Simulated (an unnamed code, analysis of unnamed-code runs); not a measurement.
**A defect in a sheet: Bi_V in monolayer VBiO4**

We look for the structure, spin, formation energy and gap states of neutral Bi_V in monolayer VBiO4. Model: a cell of 48 host atoms with 1 V taken out and 1 Bi put in.

Calculated with the unnamed code; plane-wave PAW DFT, LDA; supercells relaxed in a periodic cell with vacuum, the primitive cell and the final single points with the Coulomb interaction cut along the normal.

Report form: the programs' logs are mostly left out.

## 1. Set-up

The cell holds 48 atoms: 7 V, 9 Bi and 32 O. Its edges and angles: a = 9.738 Å, b = 10.433 Å, c = 36.000 Å, α = 90.0°, β = 90.0°, γ = 88.5°. It derives from VBiO4 (VBiO4 monolayer (from C2/c)), repeated 2×2×1. Vacuum lies along c. Nearest the centre at fractional (0.500, 0.500, 0.463): Bi37 at 0.00 Å, O24 at 1.65 Å, O35 at 1.65 Å, O42 at 1.79 Å, O5 at 1.79 Å, O22 at 2.78 Å, O33 at 2.78 Å, Bi16 at 3.52 Å.

Coordinates:

```xyz
48
Lattice="9.7365 0.1593 0.0000 0.0955 10.4327 0.0000 0.0000 0.0000 36.0000" Properties=species:S:1:pos:R:3
V     0.0000    0.0000   16.6671
V     4.8921    2.6878   19.3329
Bi    2.4341    0.0398   19.3029
Bi    2.4580    2.6480   16.6971
O     3.6347    4.4100   17.5475
O     1.2813    0.8860   17.5475
O     4.1640    3.8184   20.2840
O     0.7520    1.4776   20.2840
O     1.3051    3.4942   18.4525
O     3.6109    1.8018   18.4525
O     0.7758    4.0858   15.7160
O     4.1401    1.2102   15.7160
V     0.0477    5.2164   16.6671
V     4.9398    7.9042   19.3329
Bi    2.4818    5.2562   19.3029
Bi    2.5057    7.8644   16.6971
O     3.6824    9.6264   17.5475
O     1.3290    6.1024   17.5475
O     4.2117    9.0348   20.2840
O     0.7997    6.6940   20.2840
O     1.3528    8.7106   18.4525
O     3.6586    7.0182   18.4525
O     0.8236    9.3022   15.7160
O     4.1879    6.4266   15.7160
V     4.8682    0.0797   16.6671
V     9.7604    2.7675   19.3329
Bi    7.3024    0.1195   19.3029
Bi    7.3262    2.7277   16.6971
O     8.5030    4.4897   17.5475
O     6.1495    0.9657   17.5475
O     9.0322    3.8981   20.2840
O     5.6202    1.5573   20.2840
O     6.1734    3.5739   18.4525
O     8.4791    1.8815   18.4525
O     5.6441    4.1655   15.7160
O     9.0084    1.2899   15.7160
Bi    4.9160    5.2960   16.6671
V     9.8081    7.9839   19.3329
Bi    7.3501    5.3359   19.3029
Bi    7.3740    7.9440   16.6971
O     8.5507    9.7060   17.5475
O     6.1972    6.1820   17.5475
O     9.0800    9.1144   20.2840
O     5.6679    6.7737   20.2840
O     6.2211    8.7902   18.4525
O     8.5268    7.0978   18.4525
O     5.6918    9.3818   15.7160
O     9.0561    6.5062   15.7160
```

The cell's shortest repeat is 9.7 Å.

## 2. The perfect sheet

One layer is cut from the bulk crystal and relaxed, atoms and in-plane cell, with the Coulomb interaction cut along the normal so that the layer doesn't feel its images.

File cell/input.yaml:

```yaml
crystal:
  lattice:
    - [5.0898, 0.0, 0.0]
    - [-0.035079, 5.193382, 0.0]
    - [0.0, 0.0, 28.662504]
  atoms:
    - { symbol: V, position: [0.0, 0.0, 0.4510279] }
    - { symbol: V, position: [1.0, 0.5, 0.5489721] }
    - { symbol: Bi, position: [0.5, 0.0, 0.5475438] }
    - { symbol: Bi, position: [0.5, 0.5, 0.4524562] }
    - { symbol: O, position: [0.7423, 0.8535, 0.4829414] }
    - { symbol: O, position: [0.2577, 0.1465, 0.4829414] }
    - { symbol: O, position: [0.869, 0.7394, 0.5813346] }
    - { symbol: O, position: [0.131, 0.2606, 0.5813346] }
    - { symbol: O, position: [0.2577, 0.6465, 0.5170586] }
    - { symbol: O, position: [0.7423, 0.3535, 0.5170586] }
    - { symbol: O, position: [0.131, 0.7606, 0.4186654] }
    - { symbol: O, position: [0.869, 0.2394, 0.4186654] }
  periodic: [true, true, false]
basis:
  ecutwfc: 420
  xc_grid: 2
hamiltonian:
  xc: lda
kpoints:
  mp_grid: { grid: [7, 7, 1] }
scf:
  occupations: { method: fermi_dirac, width: 0.02 }
  max_iter: 80
relax:
  f_tol: 0.005
  max_steps: 60
  cell: {}
output:
  forces: true
checkpoint:
  write: "../cell.run"
  compress: false
  write_wavefunctions: false
  write_every: 100000
```

Run with:

```
$ dft run input.yaml --threads 4 --pin off --max-ram 10362MiB --backend cpu --events-out ev --progress --plain --runs-dir out
```

Run time: 3 min. Hardware: 4 threads of Arm Neoverse V2, shared host; peak memory 2 GiB; 12 min of CPU time.

The in-plane vectors went from 5.090 and 5.194 Å, as in the bulk, to 4.869 and 5.217 Å; the layer is 4.57 Å thick between its outer atoms.

## 3. Does the sheet stay flat and symmetric?

The defect-free supercell is relaxed from atoms displaced by 0.08 Å at random. A buckling or a charge-density wave of the sheet itself would otherwise be counted to the defect.

File pristine.relax/input.yaml:

```yaml
crystal:
  lattice:
    - [9.736486665, 0.1593178684, 0.0]
    - [0.0954560757, 10.4327289837, 0.0]
    - [0.0, 0.0, 17.0]
  atoms:
    - { symbol: V, position: [0.0, 0.0, 0.4215939976] }
    - { symbol: V, position: [0.5, 0.25, 0.5784060024] }
    - { symbol: Bi, position: [0.25, 0.0, 0.5766425209] }
    - { symbol: Bi, position: [0.25, 0.25, 0.4233574791] }
[... 38 atom lines left out ...]
    - { symbol: O, position: [0.9241452331, 0.8595241174, 0.6343544702] }
    - { symbol: O, position: [0.5758547669, 0.6404758826, 0.6343544702] }
    - { symbol: O, position: [0.6307797843, 0.8329293616, 0.5266182812] }
    - { symbol: O, position: [0.8692202157, 0.6670706384, 0.5266182812] }
    - { symbol: O, position: [0.5758547669, 0.8904758826, 0.3656455298] }
    - { symbol: O, position: [0.9241452331, 0.6095241174, 0.3656455298] }
basis:
  ecutwfc: 420
  xc_grid: 2
hamiltonian:
  xc: lda
kpoints:
  mp_grid: { grid: [1, 1, 1] }
scf:
  occupations: { method: fermi_dirac, width: 0.01 }
  max_iter: 80
output:
  forces: true
relax:
  f_tol: 0.015
  max_steps: 100
  random_displacement: { amplitude: 0.08, seed: 9880 }
```

Wall time 38 s (4 threads); peak memory 1.6 GiB; 2.4 min of CPU time.

At the zone centre alone the symmetric supercell lies within 2 meV an atom of the primitive cell's dense mesh.

It ends 0.004 eV below the symmetric cell, so the symmetric sheet is kept as the host.

## 4. Band edges against the vacuum level

With the interaction cut along the normal, the potential far from the sheet is the zero of energy, so band edges and defect states of different cells share one scale, as long as a cell has no dipole along the normal.

File host/input.yaml:

```yaml
crystal:
  lattice:
    - [4.8682433325, 0.0796589342, 0.0]
    - [0.0477280379, 5.2163644918, 0.0]
    - [0.0, 0.0, 36.0]
  atoms:
    - { symbol: V, position: [0.0, 0.0, 0.4629749433] }
    - { symbol: V, position: [1.0, 0.5, 0.5370250567] }
    - { symbol: Bi, position: [0.5, 0.0, 0.5361923015] }
    - { symbol: Bi, position: [0.5, 0.5, 0.4638076985] }
    - { symbol: O, position: [0.7384404314, 0.8341412767, 0.4874302561] }
    - { symbol: O, position: [0.2615595686, 0.1658587233, 0.4874302561] }
    - { symbol: O, position: [0.8482904662, 0.7190482348, 0.5634451665] }
    - { symbol: O, position: [0.1517095338, 0.2809517652, 0.5634451665] }
    - { symbol: O, position: [0.2615595686, 0.6658587233, 0.5125697439] }
    - { symbol: O, position: [0.7384404314, 0.3341412767, 0.5125697439] }
    - { symbol: O, position: [0.1517095338, 0.7809517652, 0.4365548335] }
    - { symbol: O, position: [0.8482904662, 0.2190482348, 0.4365548335] }
  periodic: [true, true, false]
basis:
  ecutwfc: 420
  xc_grid: 2
hamiltonian:
  xc: lda
kpoints:
  mp_grid: { grid: [2, 2, 1] }
  band_path: { path: [VBM, CBM], npoints: 1 }
scf:
  occupations: { method: fixed }
  max_iter: 80
output:
  forces: true
  eigenvalues: true
  write_potential: true
  volumetric_format: npy
```

It took 38 s on 4 threads; peak memory 1.7 GiB.

The band edges were searched for over the zone, on the density of this mesh. The valence top lies 7.52 eV and the conduction bottom 5.00 eV below the vacuum level: a gap of 2.52 eV.

## 5. Relaxing the neutral defect

Atoms start from random displacements, so no symmetry is imposed. The relaxation runs in a plain periodic cell, 19 Å high against 36 Å with the cut-off, with 14 Å between the perfect sheet and its image; that is cheaper, but a defect with a dipole feels the field of its images there.

File q0.relax/input.yaml:

```yaml
crystal:
  lattice:
    - [9.73648666, 0.15931787, 0.0]
    - [0.09545608, 10.43272898, 0.0]
    - [0.0, 0.0, 19.0]
  atoms:
    - { symbol: V, position: [0.0, 0.0, 0.42984726] }
    - { symbol: V, position: [0.5, 0.25, 0.57015274] }
    - { symbol: Bi, position: [0.25, 0.0, 0.56857489] }
    - { symbol: Bi, position: [0.25, 0.25, 0.43142511] }
    - { symbol: O, position: [0.36922022, 0.41707064, 0.47618364] }
    - { symbol: O, position: [0.13077978, 0.08292936, 0.47618364] }
    - { symbol: O, position: [0.42414523, 0.35952412, 0.62021189] }
    - { symbol: O, position: [0.07585477, 0.14047588, 0.62021189] }
[... 36 atom lines left out ...]
    - { symbol: O, position: [0.63077978, 0.83292936, 0.52381636] }
    - { symbol: O, position: [0.86922022, 0.66707064, 0.52381636] }
    - { symbol: O, position: [0.57585477, 0.89047588, 0.37978811] }
    - { symbol: O, position: [0.92414523, 0.60952412, 0.37978811] }
basis:
  ecutwfc: 420
  xc_grid: 2
hamiltonian:
  xc: lda
kpoints:
  mp_grid: { grid: [1, 1, 1] }
scf:
  occupations: { method: fixed }
  max_iter: 80
output:
  forces: true
relax:
  f_tol: 0.03
  max_steps: 80
  random_displacement: { amplitude: 0.03, seed: 9830 }
```

The job ended after 95 s (4 threads; peak memory 1.7 GiB; 6.1 min of CPU time).

In the next tables energies count from the displaced start, and moves from the positions in the input.

The steps of the relaxation:

| step | energy less that of the first step (eV) | largest force component (eV/Å) |
| --- | --- | --- |
| 1 | 0.0000 | 14.2858 |
| 2 | -5.5363 | 3.0943 |
| 3 | -6.5006 | 0.7524 |
| 4 | -5.8517 | 2.3858 |
| 5 | -6.6303 | 0.2206 |
| 6 | -6.6575 | 0.1110 |
| 7 | -6.6216 | 0.3234 |
| 8 | -6.6692 | 0.0422 |
| 9 | -6.6621 | 0.3245 |
| 10 | -6.6704 | 0.0385 |
| 11 | -6.6711 | 0.0192 |

Relaxation steps 4, 7, 9 were tried and not accepted.

The atoms that moved most (Å, from the sites as typed, ahead of the random displacement, the mean shift of all atoms taken out):

| atom | dx | dy | dz | length |
| --- | --- | --- | --- | --- |
| O24 | -0.272 | 0.220 | -0.229 | 0.418 |
| O35 | 0.269 | -0.218 | -0.226 | 0.413 |
| O42 | 0.113 | 0.195 | -0.015 | 0.226 |
| O5 | -0.113 | -0.194 | -0.015 | 0.225 |
| O23 | -0.185 | -0.105 | 0.038 | 0.216 |
| O36 | 0.184 | 0.106 | 0.038 | 0.215 |
| O22 | 0.082 | -0.153 | -0.123 | 0.213 |
| O33 | -0.080 | 0.152 | -0.119 | 0.210 |

Neighbours of the ideal centre at the end:

| atom | distance (Å) |
| --- | --- |
| Bi37 | 0.146 |
| O42 | 1.965 |
| O5 | 1.965 |
| O35 | 2.044 |
| O24 | 2.056 |
| O33 | 2.571 |
| O22 | 2.575 |
| Bi28 | 3.534 |
| Bi16 | 3.545 |

With the common shift of the atoms taken out, the largest displacement is 0.42 Å, and the sheet with its defect is 0.31 Å thicker than the perfect one.

## 6. Energies and states on the vacuum scale

Single points with the cut-off give energies without the images along the normal, and levels against the vacuum; the images in the plane remain.

The cell differs from the one that the last finished run ended in (c 19.000 → 36.000 Å).

File q0.point.lda/input.yaml:

```yaml
crystal:
  lattice:
    - [9.73648666, 0.15931787, 0.0]
    - [0.09545608, 10.43272898, 0.0]
    - [0.0, 0.0, 36.0]
  atoms:
    - { symbol: V, position: [-0.00039038, 0.00037068, 0.463733] }
    - { symbol: V, position: [0.4935717, 0.2577633, 0.53462589] }
[... 2 atom lines left out ...]
    - { symbol: O, position: [0.35746449, 0.39900673, 0.48703852] }
[... 18 atom lines left out ...]
    - { symbol: O, position: [0.39567826, 0.63134086, 0.43022349] }
[... 8 atom lines left out ...]
    - { symbol: O, position: [0.62201991, 0.34800276, 0.50929088] }
[... 1 atom line left out ...]
    - { symbol: O, position: [0.60334743, 0.36952887, 0.43030901] }
[... 1 atom line left out ...]
    - { symbol: Bi, position: [0.49953738, 0.50056243, 0.45892754] }
[... 4 atom lines left out ...]
    - { symbol: O, position: [0.64185095, 0.6017712, 0.48704979] }
[... 5 atom lines left out ...]
    - { symbol: O, position: [0.92424159, 0.61053938, 0.43500109] }
  periodic: [true, true, false]
basis:
  ecutwfc: 420
  xc_grid: 2
hamiltonian:
  xc: lda
kpoints:
  mp_grid: { grid: [1, 1, 1] }
scf:
  occupations: { method: fixed }
  max_iter: 80
output:
  forces: true
  eigenvalues: true
  eigenstates: { localisation: true }
  populations: true
checkpoint:
  write: "../q0.point.lda.run"
  compress: false
  write_wavefunctions: false
  write_every: 100000
```

Run time: 35 s. Hardware: 4 threads; peak memory 2.9 GiB; 2.3 min of CPU time.

With the cut-off the largest force on the relaxed structure is 0.025 eV/Å, so the structure stays at rest.

From eigenstates.tsv, first k-point; energies on the run's zero. The participation number counts the atoms that a state is spread over, of 48; bands count from 0.

| spin | band | energy (eV) | occupation | participation | largest share on | share |
| --- | --- | --- | --- | --- | --- | --- |
| both | 203 | -7.824 | 2.00 | 25.2 | O12 | 0.07 |
| both | 204 | -7.731 | 2.00 | 26.7 | O7 | 0.08 |
| both | 205 | -7.718 | 2.00 | 31.2 | O45 | 0.05 |
| both | 206 | -7.655 | 2.00 | 26.2 | O35 | 0.09 |
| both | 207 | -7.632 | 2.00 | 25.7 | O12 | 0.08 |
| both | 208 | -7.354 | 2.00 | 19.2 | O24 | 0.10 |
| both | 209 | -5.829 | 0.00 | 8.4 | Bi37 | 0.20 |
| both | 210 | -4.929 | 0.00 | 12.9 | V14 | 0.15 |
| both | 211 | -4.773 | 0.00 | 8.3 | V25 | 0.25 |
| both | 212 | -4.715 | 0.00 | 9.6 | V14 | 0.18 |
| both | 213 | -4.484 | 0.00 | 7.9 | V1 | 0.33 |

Under LDA at the zone centre alone, the highest filled state is spread over 19 of 48 atoms, and the lowest empty one, 1.52 eV above it, is spread over 8 of 48 atoms.

Löwdin populations of the atoms near the centre, and their excess over far atoms of the same element, which can also hold differences between inequivalent host sites (the log counts sites from 0):

| atom | distance from the centre (Å) | electrons | excess |
| --- | --- | --- | --- |
| Bi37 | 0.15 | 13.116 | -0.362 |
| O42 | 1.97 | 6.767 | 0.128 |
| O5 | 1.97 | 6.767 | 0.128 |
| O35 | 2.04 | 6.745 | 0.107 |
| O24 | 2.06 | 6.745 | 0.107 |
| O33 | 2.57 | 6.739 | 0.101 |
| O22 | 2.57 | 6.740 | 0.101 |
| Bi28 | 3.53 | 13.488 | 0.010 |

Formation energy from total energies, with V (bcc) and Bi (A7 rhombohedral) as references:

| total moment (μB) | formation energy (eV) |
| --- | --- |
| 0 | 6.90 |

## 7. Results

```json
{
 "valence top of the perfect sheet below vacuum": "7.52 eV",
 "gap of the perfect sheet (LDA)": "2.52 eV",
 "largest displacement, common shift taken out": "0.42 Å",
 "atoms nearest to the centre": "Bi 0.15, O 1.97, O 1.97, O 2.04, O 2.06, O 2.57, O 2.57 Å",
 "formation energy, elements as references (LDA)": "6.90 eV",
 "moment of the lowest state among those obtained": "0 μB"
}
```

What this shows: Under LDA the neutral defect costs 6.90 eV against the perfect sheet and the elements' reference phases, without spin polarisation, the only state obtained. What this leaves open: the images lie 9.7 Å apart in the plane; semilocal functionals make the gap too small and spread bound carriers; Kohn–Sham levels are not transition levels, and excitons, strong in sheets, are left out; spin–orbit coupling, which matters for the heavy atoms here, is left out; a free-standing sheet, no substrate.

[Logs are printed without paths, hosts, clocks, repeated set-up lines and the standing remarks that a program may print on its own settings, such as how far it seeks lower states.]

[Hosts, paths, dates, database ids (printed as entryN), source tags and the programs' standing remarks are cut or masked in the printed files.]

[Maps of the electrostatic potential energy from the unnamed code leave out the sawtooth potential of an applied field or a dipole correction, so their vacuum need not be flat.]
